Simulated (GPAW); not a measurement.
Cs2InAgCl6 (Fm-3m), treated twice.

It takes space group Fm-3m (No. 225, cubic). The conventional cell has a = 10.469 Å, b = 10.469 Å, c = 10.469 Å, α = 90.00°, β = 90.00°, γ = 90.00°. Nearest to Cs lie 12 Cl at 3.70 Å. Nearest to In lie 6 Cl at 2.51 Å. Ag has 6 Cl at 2.72 Å nearest. Nearest to Cl lie 1 In at 2.51 Å and 1 Ag at 2.72 Å and 4 Cs at 3.70 Å. Farther neighbours and most contacts between anions are not listed.

```cif
data_structure
_symmetry_space_group_name_H-M 'P 1'
_symmetry_Int_Tables_number 1
_cell_length_a 7.4027
_cell_length_b 7.4027
_cell_length_c 7.4027
_cell_angle_alpha 60.000
_cell_angle_beta 60.000
_cell_angle_gamma 60.000
_cell_volume 286.85
loop_
_atom_site_label
_atom_site_type_symbol
_atom_site_fract_x
_atom_site_fract_y
_atom_site_fract_z
_atom_site_occupancy
Cs1 Cs 0.25000 0.25000 0.25000 1
Cs2 Cs 0.75000 0.75000 0.75000 1
In3 In 0.00000 0.00000 0.00000 1
Ag4 Ag 0.50000 0.50000 0.50000 1
Cl5 Cl 0.76021 0.23979 0.23979 1
Cl6 Cl 0.23979 0.76021 0.23979 1
Cl7 Cl 0.23979 0.76021 0.76021 1
Cl8 Cl 0.76021 0.23979 0.76021 1
Cl9 Cl 0.23979 0.23979 0.76021 1
Cl10 Cl 0.76021 0.76021 0.23979 1
```

The cell and positions come from the Crystallography Open Database and are kept as given unless a step says otherwise. Spin-orbit coupling is left out unless a run names it.

The first (GPAW, G0W0 on LDA, PAW, 2×2×2 mesh, 448 bands, screening to 78 eV, Godby-Needs plasmon pole) moved the gap on the mesh from 0.89 eV to 2.69 eV.

**Question.** What gap does the second give (GPAW, G0W0 on LDA, PAW, 2×2×2 mesh, 448 bands, screening to 78 eV, full frequency, Hilbert transform)?

2.66 eV, that is −0.03 eV from the first. These two treatments agree here; that need not hold for other pole counts or grids.

These stock PAW sets were not made for GW.

In the G0W0 run levels were corrected at 1 k point alone, so a gap called «on the mesh» is the least over those, and an edge elsewhere would be missed.

Measured cost of this study's runs, whether or not they are used above (GPAW, LDA, Cs2InAgCl6, 10 atoms, cutoff 450 eV), on shared hosts:

| run | k-mesh | bands | screening cutoff | frequencies | hardware | wall time |
| --- | --- | --- | --- | --- | --- | --- |
| SCF | 4×4×4 | – | – | – | 4 MPI ranks of Intel Xeon Platinum 8559C (Emerald Rapids) | 48 s |
| states at fixed density | 2×2×2 | 975 | – | – | 3 MPI ranks of Intel Xeon Platinum 8559C (Emerald Rapids) | 2.6 min |
| G0W0 | 2×2×2 | 448 | 78 eV | plasmon pole | 4 MPI ranks of Intel Xeon Platinum 8559C (Emerald Rapids) | 92 s |
| G0W0 | 2×2×2 | 448 | 78 eV | full frequency | 4 MPI ranks of Intel Xeon Platinum 8559C (Emerald Rapids) | 6.4 min |

Each time is that of one step. Some steps read the files of earlier runs, which need not all be listed here.

[Paths, hosts, dates, memory and timing lines, banners, echoed tables and standing remarks are left out of the program output.]

[Logs are printed without paths, hosts, clocks, repeated set-up lines and the standing remarks that a program may print on its own settings, such as how far it seeks lower states.]

[Runs of the session that timed out or met a known fault of the program may be left out.]

[Hosts, paths, dates, database ids (printed as entryN), source tags and the programs' standing remarks are cut or masked in the printed files.]
